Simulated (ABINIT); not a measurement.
# Rhodium (Fm-3m): phonons and their coupling to the electrons

Aim: phonons of metallic Rhodium (Fm-3m) and how strongly they couple to the electrons.

Method: DFT PBE, scalar-relativistic, plane waves, PseudoDojo norm-conserving pseudopotentials, in ABINIT 10.8.3.

Most raw output is cut from this account.

The database entry behind the starting cell differs from later determinations by our own check (an axis about 0.2 % short against later determinations), so it need not match the best structure at ambient conditions.

**1. Starting point**

Symmetry: Fm-3m, No. 225, cubic system. The conventional cell has a = 3.796 Å, b = 3.796 Å, c = 3.796 Å, α = 90.00°, β = 90.00°, γ = 90.00°. Nearest to Rh lie 12 Rh at 2.68 Å.

**2. A probe with smearing**

A first run with smearing and empty bands tells whether the crystal has a gap, which decides between fixed occupations and smearing later on.

Contents of probe.abi:

```
# ground state
tolvrs 1.0d-08
prtden 1
prtwf 1

# basis, mesh and filling
ecut 40.0
ngkpt 8 8 8
nshiftk 1
shiftk 0.0 0.0 0.0
istwfk *1
occopt 7
tsmear 0.005
nband 15
nstep 100
diemac 9.0
prtebands 0
prtgsr 0

# cell and atoms
acell 5.071959174 5.071959174 5.071959174
rprim 
    0.0 0.7071067812 0.7071067812
    0.7071067812 0.0 0.7071067812
    0.7071067812 0.7071067812 0.0
ntypat 1
znucl 45
natom 1
typat 1
xred 
    0.0 0.0 0.0
pp_dirpath "./pseudo"
pseudos "Rh.upf"
```

Started as:

```sh
> OMP_NUM_THREADS=1 mpirun -n 4 abinit probe.abi > probe.log
```

Wall time 5.4 s (4 MPI ranks of Arm Neoverse V1, shared host); 21 s of CPU time.

Numbers from this step:

```
volume per atom   : 13.67 Å³
pressure          : 7.584 GPa
gap on the k-mesh : 0 eV
```

No gap opens on this mesh, so smearing is kept; the printed pressure holds the stress of the finite basis too.

**3. Relaxation**

The harmonic expansion needs vanishing forces, and a free crystal bears no stress, so cell and atoms are brought to rest. Stress is more sensitive to the basis than forces are: the last 3 Ha under the cutoff are smoothed with ecutsm, and the cutoff is raised above that of the later runs.

Contents of relax.abi:

```
# relaxation
ionmov 2
optcell 2
dilatmx 1.08
ntime 40
tolmxf 1.0d-05
tolvrs 1.0d-14
prtwf 0
prtden 0
chksymtnons 0

# basis, mesh and filling
ecut 49.0
ecutsm 3.0
ngkpt 12 12 12
nshiftk 1
shiftk 0.0 0.0 0.0
istwfk *1
occopt 7
tsmear 0.01
nband 15
nstep 100
diemac 1000000.0
prtebands 0
prtgsr 0

# cell and atoms
acell 5.071959174 5.071959174 5.071959174
rprim 
    0.0 0.7071067812 0.7071067812
    0.7071067812 0.0 0.7071067812
    0.7071067812 0.7071067812 0.0
ntypat 1
znucl 45
natom 1
typat 1
xred 
    0.0 0.0 0.0
pp_dirpath "./pseudo"
pseudos "Rh.upf"
```

Started as:

```sh
> OMP_NUM_THREADS=1 mpirun -n 4 abinit relax.abi > relax.log
```

The job ended after 58 s (4 MPI ranks).

The steps of the relaxation:

| step | energy less that of the first step (eV) | largest force (eV/Å) | volume (Å³) |
| --- | --- | --- | --- |
| 1 | 0.0000 | 0.0000 | 13.67 |
| 2 | -0.0099 | 0.0000 | 14.01 |
| 3 | -0.0101 | 0.0000 | 14.08 |
| 4 | -0.0101 | 0.0000 | 14.08 |

| conventional cell, symmetrised | before | after | change |
| --- | --- | --- | --- |
| a (Å) | 3.796 | 3.833 | +1.0 % |
| b (Å) | 3.796 | 3.833 | +1.0 % |
| c (Å) | 3.796 | 3.833 | +1.0 % |
| volume (Å³/atom) | 13.67 | 14.08 | +3.0 % |

Final coordinates:

```xyz
1
Lattice="0.0000 1.9167 1.9167 1.9167 0.0000 1.9167 1.9167 1.9167 0.0000" Properties=species:S:1:pos:R:3 pbc="T T T"
Rh    0.0000    0.0000    0.0000
```

Numbers from this step:

* volume per atom: 14.08 Å³
* pressure: 5.34e-4 GPa

The volume changes by +3.0 % in this run and stands +3.0 % from the first cell.

**4. Self-consistent run for the response**

The response is built on these wavefunctions, so the potential is converged far more tightly than an energy would need. Smearing stays on, as the first look found no gap above 0.3 eV.

Contents of gs.abi:

```
# ground state
tolvrs 1.0d-16
prtden 1
prtwf 1

# basis, mesh and filling
ecut 40.0
ngkpt 12 12 12
nshiftk 1
shiftk 0.0 0.0 0.0
istwfk *1
occopt 7
tsmear 0.01
nband 15
nstep 100
diemac 1000000.0
prtebands 0
prtgsr 0

# cell and atoms
acell 5.12226066 5.12226066 5.12226066
rprim 
    0.0 0.7071067812 0.7071067812
    0.7071067812 0.0 0.7071067812
    0.7071067812 0.7071067812 0.0
ntypat 1
znucl 45
natom 1
typat 1
xred 
    0.0 0.0 0.0
pp_dirpath "./pseudo"
pseudos "Rh.upf"
```

Started as:

```sh
> OMP_NUM_THREADS=1 mpirun -n 4 abinit gs.abi > gs.log
```

The job ended after 13 s (4 MPI ranks; 51 s of CPU time).

This step gave:

```
pressure : -1.155 GPa
```

The cell stands at -1.2 GPa: the relaxation ran with a smoothed and higher cutoff, and the difference is a stress of the finite basis.

**5. Linear response at Γ**

At q = 0 one unit cell holds all displacements. The response is solved for single atoms along the cell's directions, and symmetry skips those that follow from others. The crystal is treated as a metal, which screens a static field, so no field response is asked.

Contents of dfpt_gamma.abi:

```

# common to the responses
getwfk_filepath "gso_WFK"
kptopt 2
nqpt 1
qpt 0.0 0.0 0.0
asr 0
chneut 0

# displacements
rfphon 1
rfatpol 1 1
rfdir 1 1 1
tolvrs 1.0d-10
prtwf 0
prtpot 1

# basis, mesh and filling
ecut 40.0
ngkpt 12 12 12
nshiftk 1
shiftk 0.0 0.0 0.0
istwfk *1
occopt 7
tsmear 0.01
nband 15
nstep 100
diemac 1000000.0
prtebands 0
prtgsr 0

# cell and atoms
acell 5.12226066 5.12226066 5.12226066
rprim 
    0.0 0.7071067812 0.7071067812
    0.7071067812 0.0 0.7071067812
    0.7071067812 0.7071067812 0.0
ntypat 1
znucl 45
natom 1
typat 1
xred 
    0.0 0.0 0.0
pp_dirpath "./pseudo"
pseudos "Rh.upf"
```

Started as:

```sh
> OMP_NUM_THREADS=1 mpirun -n 4 abinit dfpt_gamma.abi > dfpt_gamma.log
```

It took 42 s on 4 MPI ranks.

With one atom there are acoustic modes alone, which should vanish; they come out at 5.73 cm⁻¹ in size, the error that the sum rule removes later.

**6. Linear response on the mesh**

Linear response treats each wavevector of the 4×4×4 mesh in the unit cell; the first-order potentials are kept for the electron-phonon matrix elements.

Contents of dfpt_q.abi:

```
ndtset 7

# wavevectors
qpt1 0.25 0.0 0.0
qpt2 0.5 0.0 0.0
qpt3 0.25 0.25 0.0
qpt4 0.5 0.25 0.0
qpt5 -0.25 0.25 0.0
qpt6 0.5 0.5 0.0
qpt7 -0.25 0.5 0.25

# displacements
getwfk_filepath "gso_WFK"
getwfq_filepath "gso_WFK"
kptopt 3
nqpt 1
rfphon 1
rfatpol 1 1
rfdir 1 1 1
tolvrs 1.0d-10
prtwf 0
prtpot 1

# basis, mesh and filling
ecut 40.0
ngkpt 12 12 12
nshiftk 1
shiftk 0.0 0.0 0.0
istwfk *1
occopt 7
tsmear 0.01
nband 15
nstep 100
diemac 1000000.0
prtebands 0
prtgsr 0

# cell and atoms
acell 5.12226066 5.12226066 5.12226066
rprim 
    0.0 0.7071067812 0.7071067812
    0.7071067812 0.0 0.7071067812
    0.7071067812 0.7071067812 0.0
ntypat 1
znucl 45
natom 1
typat 1
xred 
    0.0 0.0 0.0
pp_dirpath "./pseudo"
pseudos "Rh.upf"
```

Started as:

```sh
> OMP_NUM_THREADS=1 mpirun -n 4 abinit dfpt_q.abi > dfpt_q.log
```

Run time: 59 min. Hardware: 4 MPI ranks; 3.9 h of CPU time.

This step gave:

- lowest mode on the q mesh (acoustic ones at the zone centre apart): 95.54 cm⁻¹

Frequencies (cm⁻¹) before the sum rule at the irreducible wavevectors but Γ, which is solved apart; negative means imaginary. Frequencies by wavevector:

| q (fractions) | star | mode 1 | mode 2 | mode 3 |
| --- | --- | --- | --- | --- |
| 0.25 0 0 | 8 | 95.54 | 95.54 | 190.4 |
| 0.5 0 0 | 4 | 133.7 | 133.7 | 233 |
| 0.25 0.25 0 | 6 | 130.1 | 130.1 | 199.6 |
| 0.5 0.25 0 | 24 | 157 | 171 | 217.3 |
| -0.25 0.25 0 | 12 | 134.9 | 162.8 | 215.5 |
| 0.5 0.5 0 | 3 | 178.2 | 178.2 | 224.1 |
| -0.25 0.5 0.25 | 6 | 177.3 | 194.6 | 194.6 |

**7. Dispersion**

anaddb transforms the dynamical matrices to force constants and back along the path; points of the mesh come back as solved, but for the sum rule and, in polar crystals, the LO-TO term at Γ; the rest is interpolation.

Contents of anaddb.abi:

```
ddb_filepath "all_DDB"
output_file "anaddb.abo"
outdata_prefix "anaddb"
ifcflag 1
ngqpt 4 4 4
nqshft 1
q1shft 0.0 0.0 0.0
asr 1
chneut 0
dipdip 0
dipquad 0
quadquad 0
enunit 0
eivec 0
nph1l 62
qph1l 
    0.0 0.0 0.0 1.0
    0.05 0.0 0.05 1.0
    0.1 0.0 0.1 1.0
    0.15 0.0 0.15 1.0
    0.2 0.0 0.2 1.0
    0.25 0.0 0.25 1.0
    0.3 0.0 0.3 1.0
    0.35 0.0 0.35 1.0
    0.4 0.0 0.4 1.0
    0.45 0.0 0.45 1.0
    0.5 0.0 0.5 1.0
    0.5125 0.025 0.5125 1.0
    0.525 0.05 0.525 1.0
    0.5375 0.075 0.5375 1.0
    0.55 0.1 0.55 1.0
    0.5625 0.125 0.5625 1.0
    0.575 0.15 0.575 1.0
    0.5875 0.175 0.5875 1.0
    0.6 0.2 0.6 1.0
    0.6125 0.225 0.6125 1.0
    0.625 0.25 0.625 1.0
    0.375 0.375 0.75 1.0
    0.3375 0.3375 0.675 1.0
    0.3 0.3 0.6 1.0
    0.2625 0.2625 0.525 1.0
    0.225 0.225 0.45 1.0
    0.1875 0.1875 0.375 1.0
    0.15 0.15 0.3 1.0
    0.1125 0.1125 0.225 1.0
    0.075 0.075 0.15 1.0
    0.0375 0.0375 0.075 1.0
    0.0 0.0 0.0 1.0
    0.05 0.05 0.05 1.0
    0.1 0.1 0.1 1.0
    0.15 0.15 0.15 1.0
    0.2 0.2 0.2 1.0
    0.25 0.25 0.25 1.0
    0.3 0.3 0.3 1.0
    0.35 0.35 0.35 1.0
    0.4 0.4 0.4 1.0
    0.45 0.45 0.45 1.0
    0.5 0.5 0.5 1.0
    0.5 0.475 0.525 1.0
    0.5 0.45 0.55 1.0
    0.5 0.425 0.575 1.0
    0.5 0.4 0.6 1.0
    0.5 0.375 0.625 1.0
    0.5 0.35 0.65 1.0
    0.5 0.325 0.675 1.0
    0.5 0.3 0.7 1.0
    0.5 0.275 0.725 1.0
    0.5 0.25 0.75 1.0
    0.5 0.225 0.725 1.0
    0.5 0.2 0.7 1.0
    0.5 0.175 0.675 1.0
    0.5 0.15 0.65 1.0
    0.5 0.125 0.625 1.0
    0.5 0.1 0.6 1.0
    0.5 0.075 0.575 1.0
    0.5 0.05 0.55 1.0
    0.5 0.025 0.525 1.0
    0.5 0.0 0.5 1.0
```

Contents of mrgddb.in:

```
all_DDB
merged
8
dfpt_gammao_DDB
dfpt_qo_DS1_DDB
dfpt_qo_DS2_DDB
dfpt_qo_DS3_DDB
dfpt_qo_DS4_DDB
dfpt_qo_DS5_DDB
dfpt_qo_DS6_DDB
dfpt_qo_DS7_DDB
```

Started as:

```sh
> mrgddb < mrgddb.in > mrgddb.log
> OMP_NUM_THREADS=1 anaddb anaddb.abi > anaddb.log
```

Elapsed: 0.52 s, on 1 thread.

This step gave:

```yaml
lowest_frequency_on_the_path: 0 cm⁻¹
```

Anaddb. Phonon branches along the path, in cm⁻¹:

| point | branch 1 | branch 2 | branch 3 |
| --- | --- | --- | --- |
| Γ | 0 | 0 | 0 |
| halfway | 130 | 130 | 200 |
| X | 178 | 178 | 224 |
| halfway | 175 | 182 | 219 |
| U | 166 | 193 | 205 |
| jump to K | 166 | 193 | 205 |
| halfway | 110 | 133 | 205 |
| Γ | 0 | 0 | 0 |
| halfway | 95 | 95 | 190 |
| L | 134 | 134 | 233 |
| halfway | 152 | 170 | 217 |
| W | 177 | 194 | 194 |
| halfway | 178 | 181 | 214 |
| X | 178 | 178 | 224 |

All branches are real along the path.

**8. Sums over the zone**

Sums over the zone need many more wavevectors than were solved, so the interpolation is sampled on a dense mesh.

Contents of anaddb.abi:

```
ddb_filepath "all_DDB"
output_file "anaddb.abo"
outdata_prefix "anaddb"
ifcflag 1
ngqpt 4 4 4
nqshft 1
q1shft 0.0 0.0 0.0
asr 1
chneut 0
dipdip 0
dipquad 0
quadquad 0
prtdos 2
ng2qpt 20 20 20
dosdeltae 4.5563e-06
ntemper 11
temperinc 100.0
tempermin 0.0
```

Started as:

```sh
> OMP_NUM_THREADS=1 anaddb anaddb.abi > anaddb.log
```

The job ended after 0.68 s (1 thread).

Read from the output:

| Property | Result |
| --- | --- |
| share of modes beyond 3i cm⁻¹ on the dense interpolated mesh | 0 |
| zero-point energy per atom | 31.29 meV |
| heat capacity at 300 K | 23.57 J/(mol atoms K) |
| vibrational entropy at 300 K | 31.82 J/(mol atoms K) |

The phonon density of states has structure finer than the step of the table below, so its rows give means over 10 cm⁻¹, whole bins alone (the curve runs from -30 to 263 cm⁻¹). Peaks (cm⁻¹: height): 175.0: 0.0348, 218.0: 0.0608.

Tetrahedra. Table of phonon density of states by wavenumber; means over each step:

| wavenumber (cm⁻¹) | phonon density of states (1/cm⁻¹/cell) |
| --- | --- |
| 0 | 0 |
| 10 | 1.7e-5 |
| 20 | 8.8e-5 |
| 30 | 3.1e-4 |
| 40 | 5.8e-4 |
| 50 | 9.9e-4 |
| 60 | 0.00149 |
| 70 | 0.00214 |
| 80 | 0.00304 |
| 90 | 0.00413 |
| 100 | 0.00570 |
| 110 | 0.00787 |
| 120 | 0.0112 |
| 130 | 0.0179 |
| 140 | 0.0258 |
| 150 | 0.0283 |
| 160 | 0.0308 |
| 170 | 0.0330 |
| 180 | 0.0239 |
| 190 | 0.0134 |
| 200 | 0.0100 |
| 210 | 0.0308 |
| 220 | 0.0430 |
| 230 | 0.00550 |
| 240 | 0 |

Harmonic thermodynamic functions per atom, summed over the density of states scaled to three modes an atom; melting is ignored. Thermodynamic functions:

| T (K) | F_vib (meV/atom) | S (J/mol-atom/K) | C_V (J/mol-atom/K) |
| --- | --- | --- | --- |
| 0 | 31.29 | 0 | 0 |
| 50 | 31.07 | 1.863 | 5.516 |
| 100 | 28.3 | 9.171 | 15.63 |
| 200 | 11.45 | 22.54 | 22 |
| 300 | -16.99 | 31.82 | 23.57 |
| 400 | -53.69 | 38.69 | 24.16 |
| 500 | -96.7 | 44.11 | 24.44 |
| 600 | -144.8 | 48.58 | 24.59 |
| 700 | -197.2 | 52.38 | 24.68 |
| 800 | -253.2 | 55.68 | 24.74 |
| 900 | -312.5 | 58.6 | 24.79 |
| 1000 | -374.6 | 61.21 | 24.82 |

At 300 K the heat capacity has reached 95 % of the Dulong-Petit value.

**9. Levels on a dense mesh**

The coupling is a sum over pairs of states at the Fermi level and needs a much denser mesh than the density does.

Contents of nscf.abi:

```
# bands on a dense mesh
iscf -2
getden_filepath "gso_DEN"
tolwfr 1.0d-16
nbdbuf 2
prtwf 1

# basis, mesh and filling
ecut 40.0
ngkpt 36 36 36
nshiftk 1
shiftk 0.0 0.0 0.0
istwfk *1
occopt 7
tsmear 0.01
nband 15
nstep 100
diemac 1000000.0
prtebands 0
prtgsr 0

# cell and atoms
acell 5.12226066 5.12226066 5.12226066
rprim 
    0.0 0.7071067812 0.7071067812
    0.7071067812 0.0 0.7071067812
    0.7071067812 0.7071067812 0.0
ntypat 1
znucl 45
natom 1
typat 1
xred 
    0.0 0.0 0.0
pp_dirpath "./pseudo"
pseudos "Rh.upf"
```

Started as:

```sh
> OMP_NUM_THREADS=1 mpirun -n 4 abinit nscf.abi > nscf.log
```

Wall time 2 min (4 MPI ranks).

**10. Electron-phonon sums**

The double-delta sum over the Fermi surface is done by tetrahedra, which need no width.

Contents of eph.abi:

```
# electron-phonon driver
optdriver 7
eph_task 1
getwfk_filepath "nscfo_WFK"
getddb_filepath "all_DDB"
getdvdb_filepath "all_DVDB"
ddb_ngqpt 4 4 4
eph_intmeth 2
eph_fsewin 0.15
symdynmat 0
dipdip 0
dipquad 0
quadquad 0
ph_ngqpt 12 12 12
ph_nqshift 1
ph_qshift 0.0 0.0 0.0
ph_intmeth 1
ph_smear 3.0 meV
ph_ndivsm 8
ph_nqpath 3
ph_qpath 
    0.0 0.0 0.0
    0.5 0.0 0.5
    0.625 0.25 0.625
prtphdos 0

# basis, mesh and filling
ecut 40.0
ngkpt 36 36 36
nshiftk 1
shiftk 0.0 0.0 0.0
istwfk *1
occopt 7
tsmear 0.01
nband 15
nstep 100
diemac 1000000.0
prtebands 0
prtgsr 0

# cell and atoms
acell 5.12226066 5.12226066 5.12226066
rprim 
    0.0 0.7071067812 0.7071067812
    0.7071067812 0.0 0.7071067812
    0.7071067812 0.7071067812 0.0
ntypat 1
znucl 45
natom 1
typat 1
xred 
    0.0 0.0 0.0
pp_dirpath "./pseudo"
pseudos "Rh.upf"
```

Started as:

```sh
> mrgdv merge all_DVDB dfpt_gammao_POT1 dfpt_qo_DS1_POT1 dfpt_qo_DS1_POT2 dfpt_qo_DS2_POT1 dfpt_qo_DS2_POT2 dfpt_qo_DS3_POT1 dfpt_qo_DS4_POT1 dfpt_qo_DS4_POT2 dfpt_qo_DS4_POT3 dfpt_qo_DS5_POT1 dfpt_qo_DS5_POT3 dfpt_qo_DS6_POT1 dfpt_qo_DS7_POT1 dfpt_qo_DS7_POT2
> OMP_NUM_THREADS=1 mpirun -n 4 abinit eph.abi > eph.log
```

Wall time 7.6 min (4 MPI ranks); 30 min of CPU time.

Numbers from this step:

| Item | Value |
| --- | --- |
| electron-phonon coupling constant | 0.5443 |
| density of states at the Fermi level | 1.337 states/eV/cell |
| logarithmic mean frequency weighted by the coupling | 231.5 K |

Couplings of single modes at the solved wavevectors; frequencies and widths converted from Hartree. Mode couplings:

| q (fractions) | mode | frequency (cm⁻¹) | lambda | linewidth (GHz) |
| --- | --- | --- | --- | --- |
| 0.25 0 0 | 1 | 95.4 | 0.246 | 34.92 |
| 0.25 0 0 | 2 | 95.4 | 0.246 | 34.92 |
| 0.25 0 0 | 3 | 190.3 | 0.1167 | 65.98 |
| 0.5 0 0 | 1 | 133.6 | 0.1593 | 44.38 |
| 0.5 0 0 | 2 | 133.6 | 0.1593 | 44.36 |
| 0.5 0 0 | 3 | 232.9 | 0.071 | 60.12 |
| 0.25 0.25 0 | 1 | 130 | 0.1526 | 40.23 |
| 0.25 0.25 0 | 2 | 130 | 0.153 | 40.32 |
| 0.25 0.25 0 | 3 | 199.5 | 0.0706 | 43.86 |
| 0.5 0.25 0 | 1 | 156.9 | 0.1364 | 52.38 |
| 0.5 0.25 0 | 2 | 170.9 | 0.2754 | 125.5 |
| 0.5 0.25 0 | 3 | 217.3 | 0.1129 | 83.19 |
| -0.25 0.25 0 | 1 | 134.7 | 0.2201 | 62.35 |
| -0.25 0.25 0 | 2 | 162.7 | 0.2712 | 112 |
| -0.25 0.25 0 | 3 | 215.4 | 0.1722 | 124.7 |
| 0.5 0.5 0 | 1 | 178.1 | 0.2439 | 120.8 |
| 0.5 0.5 0 | 2 | 178.1 | 0.2439 | 120.8 |
| 0.5 0.5 0 | 3 | 224 | 0.4702 | 368.4 |
| -0.25 0.5 0.25 | 1 | 177.2 | 0.1689 | 82.74 |
| -0.25 0.5 0.25 | 2 | 194.5 | 0.1428 | 84.31 |
| -0.25 0.5 0.25 | 3 | 194.5 | 0.1417 | 83.7 |

ω_log is not in the output file: it is worked out here from the mode couplings with the weights of the stars. The run also writes an interpolated α²F; it is smeared by 3 meV, which distorts soft spectra, and is not used here.

λ sums to 0.54 on the q mesh, where the acoustic modes at Γ count as zero; the strongest single coupling, 0.47, is that of mode 3 at q = (0.5 0.5 0) (the Gaussian sums give totals of 0.46 and 0.47), a spike that the Gaussian sums don't show.

(Continued in part 2 of 2.)

[Host names and launcher messages were left out of these logs when they were recorded.]

[Logs are printed without paths, hosts, clocks, repeated set-up lines and the standing remarks that a program may print on its own settings, such as how far it seeks lower states.]

[Hosts, paths, dates, database ids (printed as entryN), source tags and the programs' standing remarks are cut or masked in the printed files.]
